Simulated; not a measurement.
## Glassy 80SiO2-20Li2O (mol %) (75 atoms): cost and accuracy of settings

One fixed geometry of glassy 80SiO2-20Li2O (mol %) (75 atoms) is solved on a ladder of settings. A setting counts as converged where the r.m.s. difference of forces stays under 1 % of the r.m.s. force.

Method: Kohn-Sham DFT, PBE, PAW (set soft_2), plane waves.

## Step 1: Set-up

The cell holds 75 atoms: 20 Si, 10 Li and 45 O. Its edges and angles: a = 9.737 Å, b = 9.737 Å, c = 9.737 Å, α = 90.0°, β = 90.0°, γ = 90.0°. 75 atoms (20 Si, 10 Li, 45 O) placed at random at 2.26 g/cm³, melted at 4000 K for 10 ps at fixed volume with the Morse and Coulomb pair potential with partial charges (Pedone, Malavasi, Menziani, Cormack and Segre, J. Phys. Chem. B 110, 11780 (2006)). Quenched from 1800 K to 300 K at 20 K/ps and fixed volume, held 10 ps at zero pressure.

What the set-up can't give: The quench rate of 20 K/ps far exceeds what a furnace or splat quench reaches, so expect more defects and frozen-in strain than in a real sample. The network of bonds at the start is that of the classical potential that made the cell, and needn't be the one that DFT or experiment would give. Only the Γ point is sampled in the main run, in a cell whose shortest periodic width is 10 Å.

## Step 2: Plane-wave single point

This run is the reference for what follows, at a cutoff of 420 eV.

Input file input.yaml:

```yaml
crystal:
  lattice:
    - [9.73665, 0.0, 0.0]
    - [0.0, 9.73665, 0.0]
    - [0.0, 0.0, 9.73665]
  atoms:
    - { symbol: Si, position: [0.9952, 0.36552, 0.60835] }
    - { symbol: Si, position: [0.95677, 0.45778, 0.0714] }
    - { symbol: Si, position: [0.51421, 0.59898, 0.1171] }
    - { symbol: Si, position: [0.7233, 0.08427, 0.96842] }
    - { symbol: Si, position: [0.00365, 0.19929, 0.87706] }
    - { symbol: Si, position: [0.6993, 0.84725, 0.15944] }
    - { symbol: Si, position: [0.44022, 0.97973, 0.84746] }
    - { symbol: Si, position: [0.17474, 0.94375, 0.99981] }
    - { symbol: Si, position: [0.06015, 0.04215, 0.26608] }
    - { symbol: Si, position: [0.60833, 0.29753, 0.17969] }
    - { symbol: Si, position: [0.78852, 0.69939, 0.4128] }
    - { symbol: Si, position: [0.82797, 0.56995, 0.79726] }
    - { symbol: Si, position: [0.48433, 0.59168, 0.41642] }
    - { symbol: Si, position: [0.28189, 0.2759, 0.18962] }
    - { symbol: Si, position: [0.37784, 0.07813, 0.56137] }
    - { symbol: Si, position: [0.11092, 0.69667, 0.80289] }
    - { symbol: Si, position: [0.29595, 0.45992, 0.9187] }
    - { symbol: Si, position: [0.27688, 0.37625, 0.47668] }
    - { symbol: Si, position: [0.26882, 0.7836, 0.50684] }
    - { symbol: Si, position: [0.85894, 0.285, 0.324] }
    - { symbol: Li, position: [0.61409, 0.77836, 0.64145] }
    - { symbol: Li, position: [0.96293, 0.87581, 0.55493] }
    - { symbol: Li, position: [0.54018, 0.0979, 0.33286] }
    - { symbol: Li, position: [0.26588, 0.23873, 0.74155] }
    - { symbol: Li, position: [0.08028, 0.53419, 0.34688] }
    - { symbol: Li, position: [0.49792, 0.6535, 0.83616] }
    - { symbol: Li, position: [0.54485, 0.4466, 0.6913] }
    - { symbol: Li, position: [0.02733, 0.72299, 0.24275] }
    - { symbol: Li, position: [0.70317, 0.99088, 0.46852] }
    - { symbol: Li, position: [0.24156, 0.63609, 0.19922] }
    - { symbol: O, position: [0.67602, 0.20675, 0.06897] }
    - { symbol: O, position: [0.88542, 0.40426, 0.21696] }
    - { symbol: O, position: [0.66617, 0.59468, 0.76877] }
    - { symbol: O, position: [0.4102, 0.57863, 0.99318] }
    - { symbol: O, position: [0.92356, 0.61364, 0.43505] }
    - { symbol: O, position: [0.76376, 0.94514, 0.04556] }
    - { symbol: O, position: [0.33646, 0.98086, 0.98579] }
    - { symbol: O, position: [0.61018, 0.93297, 0.26254] }
    - { symbol: O, position: [0.05435, 0.24677, 0.72523] }
    - { symbol: O, position: [0.19809, 0.71029, 0.37582] }
    - { symbol: O, position: [0.92046, 0.14807, 0.24537] }
    - { symbol: O, position: [0.42101, 0.45589, 0.48587] }
    - { symbol: O, position: [0.17928, 0.74866, 0.64642] }
    - { symbol: O, position: [0.36166, 0.06744, 0.72658] }
    - { symbol: O, position: [0.69351, 0.2773, 0.32083] }
    - { symbol: O, position: [0.30918, 0.94389, 0.49693] }
    - { symbol: O, position: [0.65099, 0.60401, 0.41052] }
    - { symbol: O, position: [0.76573, 0.80917, 0.52323] }
    - { symbol: O, position: [0.9238, 0.30177, 0.47218] }
    - { symbol: O, position: [0.17938, 0.14925, 0.22235] }
    - { symbol: O, position: [0.09835, 0.9268, 0.14467] }
    - { symbol: O, position: [0.38047, 0.40361, 0.79246] }
    - { symbol: O, position: [0.52968, 0.09002, 0.53087] }
    - { symbol: O, position: [0.44708, 0.24311, 0.21058] }
    - { symbol: O, position: [0.80452, 0.76626, 0.26331] }
    - { symbol: O, position: [0.23842, 0.3873, 0.30758] }
    - { symbol: O, position: [0.43489, 0.6072, 0.25741] }
    - { symbol: O, position: [0.17275, 0.54744, 0.84921] }
    - { symbol: O, position: [0.01353, 0.32092, 0.98226] }
    - { symbol: O, position: [0.85146, 0.52041, 0.96356] }
    - { symbol: O, position: [0.15376, 0.81359, 0.90832] }
    - { symbol: O, position: [0.59158, 0.45381, 0.13471] }
    - { symbol: O, position: [0.10837, 0.08151, 0.93273] }
    - { symbol: O, position: [0.58333, 0.04036, 0.89188] }
    - { symbol: O, position: [0.41779, 0.70834, 0.50474] }
    - { symbol: O, position: [0.28652, 0.35042, 0.03764] }
    - { symbol: O, position: [0.14309, 0.42906, 0.559] }
    - { symbol: O, position: [0.0602, 0.56575, 0.11473] }
    - { symbol: O, position: [0.60449, 0.729, 0.10457] }
    - { symbol: O, position: [0.294, 0.21705, 0.50971] }
    - { symbol: O, position: [0.84379, 0.1486, 0.87545] }
    - { symbol: O, position: [0.0304, 0.99202, 0.4146] }
    - { symbol: O, position: [0.89316, 0.45128, 0.70092] }
    - { symbol: O, position: [0.4634, 0.83439, 0.78575] }
    - { symbol: O, position: [0.94565, 0.68799, 0.78618] }
kpoints:
  mp_grid: { grid: [1, 1, 1] }
hamiltonian:
  xc: pbe
scf:
  occupations: { method: fermi_dirac, width: 0.05 }
output:
  forces: true
  stress: true
  populations: true
  dos:
    method: { smearing: { sigma: 0.08 } }
    de: 0.1
    projected: { site_lists: { Li: [Li], O: [O], Si: [Si] } }
  eigenvalues: true
  write_density: true
  write_potential: true
  volumetric_format: npy
```

Started as:

```
$ dft run input.yaml --threads 4 --pin off --max-ram 8192MiB --backend cpu --events-out ev --progress --plain --runs-dir out
```

Numbers of over 12 decimals in the logs are rounded to 6 here.

Log:

```text
Engine: dft, aarch64-unknown-linux-gnu
Pseudopotentials: kind: paw
Pseudopotential: Si, paw, valence charge 4, recommended cutoff 420 eV (normal), Si.paw
Pseudopotential: Li, paw, valence charge 3, recommended cutoff 420 eV (normal), Li.paw
Pseudopotential: O, paw, valence charge 6, recommended cutoff 420 eV (normal), O.paw
Functional definition: PBE
  parameter kappa = 0.804
  parameter beta = 0.066725
  exchange = pbe_x(kappa = kappa, mu = beta*pi^2/3)
  correlation = pbe_c(beta = beta)
Crystal: 75 atoms, lattice volume = 923.057 Å³
Basis set: ecut = 420 eV, 17941 PW (Γ), exchange–correlation on 144×144×144 points (8 copies of the dense FFT grid, shifted against one another)
Bands: 265, of which v1, the nominal top of the filled ones, is band 190 counted from 1 (189 counted from 0)
Symmetry: 1 space group operations
Space group: P1 (ITA 1), of the structure as read, at distance tolerance 9.7e-5 Å
k-points: 1
Non-local potential: Si, projectors of the file, l = 0: 2, l = 1: 2, l = 2: 2
Non-local potential: Li, projectors of the file, l = 0: 3, l = 1: 2, l = 2: 1
Non-local potential: O, projectors of the file, l = 0: 2, l = 1: 2, l = 2: 1
PAW form: soft (Blöchl's): semilocal exchange-correlation on the pseudo side does not see the compensation charge
PAW one-centre angular grid: Si, 110 points (default); XC on 64 Gauss nodes
PAW one-centre angular grid: Li, 110 points (default); XC on 64 Gauss nodes
PAW one-centre angular grid: O, 110 points (default); XC on 64 Gauss nodes
Initial density: superposition of atomic densities (neutral atoms: chi_scale 0, normalization atom), corrected by the library's trained network
Initial wavefunctions: pseudopotential atomic-orbital guess
Functional: x = pbe(κ = 0.804, μ = 0.219515), c = pbe(β = 0.066725)
SCF iter   1: F=—  HF=-40372.932557 eV  |F-HF|=—  |Δ(HF+E_count)|=         —  Δρ=2.39e-3  dr2=8.62e-2  ethr=1.77e-3  ⟨swp⟩=6.0  Hψ=1267  notcnv=0  defer=37
preconditioner: auto → Resta (q_TF=auto, 2.353 Å⁻¹)  ε∞=3.0  [insulator: Δε(μ)=3.624 eV  Ē_g=16.260 eV  σ=0.050 eV  W_gap=1.00  n_scr=202 (ndim 8)  ℏωp=23.2 eV  f_vac=0.134  D(μ)=0.00/eV (n_scr^D=0)  ε∞_Penn≈3.0]
SCF iter   2: F=—  HF=-40372.923669 eV  |F-HF|=—  |Δ(HF+E_count)|=   8.89e-3  Δρ=1.26e-3  dr2=1.97e-2  ethr=2.27e-5  ⟨swp⟩=2.0  Hψ=448  notcnv=0  defer=66
SCF iter   3: F=—  HF=-40372.922866 eV  |F-HF|=—  |Δ(HF+E_count)|=   8.03e-4  Δρ=5.46e-4  dr2=5.35e-3  ethr=5.19e-6  ⟨swp⟩=2.0  Hψ=335  notcnv=0  defer=66
SCF iter   4: F=—  HF=-40372.922137 eV  |F-HF|=—  |Δ(HF+E_count)|=   7.29e-4  Δρ=2.09e-4  dr2=4.26e-4  ethr=1.41e-6  ⟨swp⟩=2.0  Hψ=337  notcnv=0  defer=66
SCF iter   5: F=—  HF=-40372.922148 eV  |F-HF|=—  |Δ(HF+E_count)|=   1.04e-5  Δρ=1.08e-4  dr2=9.36e-5  ethr=1.12e-7  ⟨swp⟩=2.0  Hψ=344  notcnv=0  defer=66
SCF iter   6: F=—  HF=-40372.923330 eV  |F-HF|=—  |Δ(HF+E_count)|=   1.18e-3  Δρ=2.76e-5  dr2=6.20e-6  ethr=2.46e-8  ⟨swp⟩=2.0  Hψ=453  notcnv=0  defer=69
SCF iter   7: F=—  HF=-40372.923334 eV  |F-HF|=—  |Δ(HF+E_count)|=   3.17e-6  Δρ=1.34e-5  dr2=1.45e-6  ethr=1.63e-9  ⟨swp⟩=2.0  Hψ=342  notcnv=0  defer=69
SCF iter   8: F=—  HF=-40372.923334 eV  |F-HF|=—  |Δ(HF+E_count)|=   5.58e-7  Δρ=5.00e-6  dr2=2.17e-7  ethr=3.81e-10  ⟨swp⟩=2.0  Hψ=342  notcnv=0  defer=69
SCF iter   9: F=-40372.923334 eV  HF=-40372.923334 eV  |F-HF|=1.09e-8  |Δ(HF+E_count)|=   8.53e-8  Δρ=1.69e-6  dr2=2.58e-8  ethr=2.63e-11  ⟨swp⟩=20.0  Hψ=2219  notcnv=0
SCF 1 converged in 9 iterations: F = -40372.923334 eV  dr2 = 2.58e-8
  greatest PAW one-centre occupation: 1.000 electrons in one spin orbital (limit 2), on the Li atom at site 25 (counted from 0), in its partial waves of l = 0
SCF converged after 9 iterations
Free energy (F): -40372.923334 eV
Harris-Foulkes:  -40372.923334 eV  (|F-HF|=1.09e-8)
Internal energy: -40372.923334 eV  (E = F + TS)
E sigma→0 (E₀):  -40372.923334 eV
Fermi energy:    5.708709 eV
--- Per-component energies (eV) ---
  E_band       = -2339.939578
  E_kinetic    = 9182.192437
  E_local      = -25578.656167  (includes V_loc(G=0)·N_el)
  E_nonlocal   = 2321.123022
  E_hartree    = 9474.907525
  E_xc         = -4578.627819
  E_vxc        = -5373.149360  (∫ρ·V_xc dr)
  E_paw        = -17629.196489  (= ΣΔE_a)
  E_vpaw       = -1841.375314  (= ΣTr[D̂ρ^β])
  E_aug_tail   = 0.115801  (compensation charges beyond the density's cutoff)
  E_ewald      = -13564.781644
  E_smearing   = -0.000000  (= −TS)
  E_closure    = -0.000000  (closes the sum)
  Σ components = -40372.923334   (vs F -40372.923334, Δ=0.00e0)
--- Forces (eV/Å), atoms counted from 1 ---
  atom   1  Si     0.41870857    -0.82369605     0.52301659
  atom   2  Si    -1.78366557    -2.71952854    -0.75150252
  atom   3  Si     1.27747915    -1.97948889    -0.19562932
  atom   4  Si    -1.19956746    -0.10712903     0.11624687
  atom   5  Si    -0.57690477    -1.20904364     0.95793141
  atom   6  Si    -0.21796518     1.43411713     3.61278635
  atom   7  Si    -1.38298227    -1.33710775     0.38109549
  atom   8  Si     0.79763402     2.49216185    -0.72811563
  atom   9  Si    -2.05162666     1.34142520     0.66289372
  atom  10  Si    -2.11141525     1.45357681     0.31656417
  atom  11  Si     1.46302603    -2.23257840    -0.71051323
  atom  12  Si    -0.65017757    -0.64030494     2.50828784
  atom  13  Si     1.87702350     1.23433636    -1.52694988
  atom  14  Si     0.45565836    -0.45651307    -0.38347760
[...]
atom  74  O      0.67796398    -2.16463978    -0.76535789
  atom  75  O      0.24092904     1.44407180    -0.44169410
  max |Σ_I F_I| component: 7.59e-5 eV/Å
--- Stress (GPa, compression-positive) ---
        5.488994       0.131539       0.273645
        0.131538       8.295575       1.626098
        0.273650       1.626095       4.804103
  P = ⅓ Tr σ = 6.1962 GPa (61.962 kbar)
--- Band table (eV) ---
  k-point 0: bands = ["-41.2154", "-40.8688", "-40.8263", "-40.2609", [... 249 levels ...], "13.7250", "13.7987", "13.8446", "13.8955", "13.9708", "13.9888", "14.0381", "14.0695", "14.1777", "14.2831", "14.2950", "14.3138"]
--- Löwdin populations: 75 sites ---
  site symbol       q [e]
     0     Si      2.2147
     1     Si      2.2740
     2     Si      2.2225
[...]
74      O      6.7887
  spilling = 0.013000 (of n_electrons = 380.000000)
```

Wall time 9.8 s (4 threads of Arm Neoverse V2, shared host); peak memory 1.1 GiB.

The column dr2 measures how far the density is from self-consistency, as an energy; F and HF (Harris–Foulkes) agree once it is small.

The run gave:

```yaml
free_energy: -40372.9233 eV
free_energy_per_atom: -538.3056 eV/atom
scf_cycles: 9
pressure: 6.196 GPa
r_m_s_force_component: 1.28 eV/Å
longest_force: 5.361 eV/Å
fermi_energy: 5.709 eV
spacing_of_highest_filled_and_lowest_empty_level: 3.42 eV
spilling_of_the_projection: 0.013
```

The r.m.s. force component of 1.3 eV/Å and the pressure of 6.2 GPa set the scale for the differences below.

## Step 3: K-mesh 2×2×2

Large cells are often run on few k-points; this run checks whether the reference had enough.

Edit input.yaml of step 2 so:

```diff
@@ -8,3 +8,3 @@
 kpoints:
-  mp_grid: { grid: [1, 1, 1] }
+  mp_grid: { grid: [2, 2, 2] }
 hamiltonian:
@@ -22,4 +22 @@
   eigenvalues: true
-  write_density: true
-  write_potential: true
-  volumetric_format: npy
```

Log:

```text
[...]
Crystal: 75 atoms, lattice volume = 923.057 Å³
Basis set: ecut = 420 eV, 17941 PW (Γ), exchange–correlation on 144×144×144 points (8 copies of the dense FFT grid, shifted against one another)
Bands: 265, of which v1, the nominal top of the filled ones, is band 190 counted from 1 (189 counted from 0)
Symmetry: 1 space group operations
[...]
k-points: 8
[...]
SCF iter   1: F=—  HF=-40373.051809 eV  |F-HF|=—  |Δ(HF+E_count)|=         —  Δρ=2.37e-3  dr2=8.50e-2  ethr=1.77e-3  ⟨swp⟩=6.0  Hψ=10116  notcnv=0  defer=290
[...]
SCF iter   8: F=—  HF=-40373.042465 eV  |F-HF|=—  |Δ(HF+E_count)|=   6.16e-7  Δρ=5.02e-6  dr2=2.19e-7  ethr=3.78e-10  ⟨swp⟩=2.0  Hψ=2731  notcnv=0  defer=531
SCF iter   9: F=-40373.042465 eV  HF=-40373.042465 eV  |F-HF|=1.01e-8  |Δ(HF+E_count)|=   8.66e-8  Δρ=1.75e-6  dr2=2.72e-8  ethr=2.63e-11  ⟨swp⟩=15.2  Hψ=12739  notcnv=0
SCF 1 converged in 9 iterations: F = -40373.042465 eV  dr2 = 2.72e-8
[...]
SCF converged after 9 iterations
Free energy (F): -40373.042465 eV
[...]
Internal energy: -40373.042465 eV  (E = F + TS)
E sigma→0 (E₀):  -40373.042465 eV
Fermi energy:    5.754385 eV
[...]
Σ components = -40373.042465   (vs F -40373.042465, Δ=0.00e0)
--- Forces (eV/Å), atoms counted from 1 ---
  atom   1  Si     0.41963102    -0.82934972     0.52537677
  atom   2  Si    -1.78384131    -2.71616185    -0.75814671
  atom   3  Si     1.27938983    -1.98030837    -0.19817576
  atom   4  Si    -1.19700845    -0.10418349     0.11249194
[...]
atom  75  O      0.23716970     1.44594577    -0.44374632
  max |Σ_I F_I| component: 7.43e-5 eV/Å
--- Stress (GPa, compression-positive) ---
        5.527872       0.139540       0.275938
        0.139538       8.315049       1.621801
        0.275943       1.621797       4.816480
  P = ⅓ Tr σ = 6.2198 GPa (62.198 kbar)
--- Band table (eV; the first three rows and the last of 8) ---
[...]
--- Löwdin populations: 75 sites ---
  site symbol       q [e]
     0     Si      2.2144
     1     Si      2.2750
     2     Si      2.2220
[...]
74      O      6.7884
  spilling = 0.012997 (of n_electrons = 380.000000)
```

Elapsed: 75 s, on 4 threads; peak memory 5.1 GiB; 4.9 min of CPU time.

Forces differ from the reference by 6.5 meV/Å r.m.s., 0.51 % of their size, within a tolerance of 1 %; the energy by -1.6 meV/atom, the pressure by +0.024 GPa and the gap by +0.0061 eV. It took 75 s and 9 cycles; the reference's time can't be set against it, since the two runs asked for unlike analyses.

## Step 4: Dispersion D3(BJ)+ATM

Semilocal functionals miss long-range dispersion, so a term for it is added. Such a term doesn't depend on the density, so the levels stay.

This step: Kohn-Sham DFT, PBE+D3(BJ) with three-body term, PAW (set soft_2), plane waves.

input.yaml, the sections that differ from step 3:

```yaml
kpoints:
  mp_grid: { grid: [1, 1, 1] }
hamiltonian:
  xc: pbe
  dispersion: d3bjatm
output:
  forces: true
  stress: true
  populations: true
  dos:
    method: { smearing: { sigma: 0.15 } }
    de: 0.1
    projected: { site_lists: { Li: [Li], O: [O], Si: [Si] } }
  eigenvalues: true
# crystal, scf: as in step 3
```

Log:

```text
[...]
Crystal: 75 atoms, lattice volume = 923.057 Å³
Basis set: ecut = 420 eV, 17941 PW (Γ), exchange–correlation on 144×144×144 points (8 copies of the dense FFT grid, shifted against one another)
Bands: 265, of which v1, the nominal top of the filled ones, is band 190 counted from 1 (189 counted from 0)
Symmetry: 1 space group operations
[...]
k-points: 1
[...]
SCF iter   1: F=—  HF=-40383.687483 eV  |F-HF|=—  |Δ(HF+E_count)|=         —  Δρ=2.39e-3  dr2=8.62e-2  ethr=1.77e-3  ⟨swp⟩=6.0  Hψ=1267  notcnv=0  defer=37
[...]
SCF iter   8: F=—  HF=-40383.678260 eV  |F-HF|=—  |Δ(HF+E_count)|=   5.58e-7  Δρ=5.00e-6  dr2=2.17e-7  ethr=3.81e-10  ⟨swp⟩=2.0  Hψ=342  notcnv=0  defer=69
SCF iter   9: F=-40383.678260 eV  HF=-40383.678260 eV  |F-HF|=1.09e-8  |Δ(HF+E_count)|=   8.53e-8  Δρ=1.69e-6  dr2=2.58e-8  ethr=2.63e-11  ⟨swp⟩=15.0  Hψ=1514  notcnv=0
SCF 1 converged in 9 iterations: F = -40383.678260 eV  dr2 = 2.58e-8
[...]
SCF converged after 9 iterations
Free energy (F): -40383.678260 eV
[...]
Internal energy: -40383.678260 eV  (E = F + TS)
E sigma→0 (E₀):  -40383.678260 eV
Fermi energy:    5.708709 eV
[...]
Σ components = -40383.678260   (vs F -40383.678260, Δ=0.00e0)
--- Forces (eV/Å), atoms counted from 1 ---
  atom   1  Si     0.43920965    -0.80184992     0.51644860
  atom   2  Si    -1.77975976    -2.72844015    -0.74299099
  atom   3  Si     1.27540398    -1.98706618    -0.18477470
  atom   4  Si    -1.19172068    -0.09756564     0.14077583
[...]
atom  75  O      0.24417044     1.43662690    -0.44296670
  max |Σ_I F_I| component: 7.77e-5 eV/Å
--- Stress (GPa, compression-positive) ---
        3.612407       0.136227       0.274424
        0.136226       6.393179       1.619537
        0.274429       1.619534       2.914414
  P = ⅓ Tr σ = 4.3067 GPa (43.067 kbar)
--- Band table (eV) ---
[...]
--- Löwdin populations: 75 sites ---
  site symbol       q [e]
     0     Si      2.2147
     1     Si      2.2740
     2     Si      2.2225
[...]
74      O      6.7887
  spilling = 0.013000 (of n_electrons = 380.000000)
```

Elapsed: 9.7 s, on 4 threads; peak memory 1.1 GiB; 37 s of CPU time.

Forces differ from the reference by 8.2 meV/Å r.m.s., 0.64 % of their size; the pressure by -1.9 GPa.

[end of part 1 of 3]

[Logs are printed without paths, hosts, clocks, repeated set-up lines and the standing remarks that a program may print on its own settings, such as how far it seeks lower states.]

[Hosts, paths, dates, database ids (printed as entryN), source tags and the programs' standing remarks are cut or masked in the printed files.]
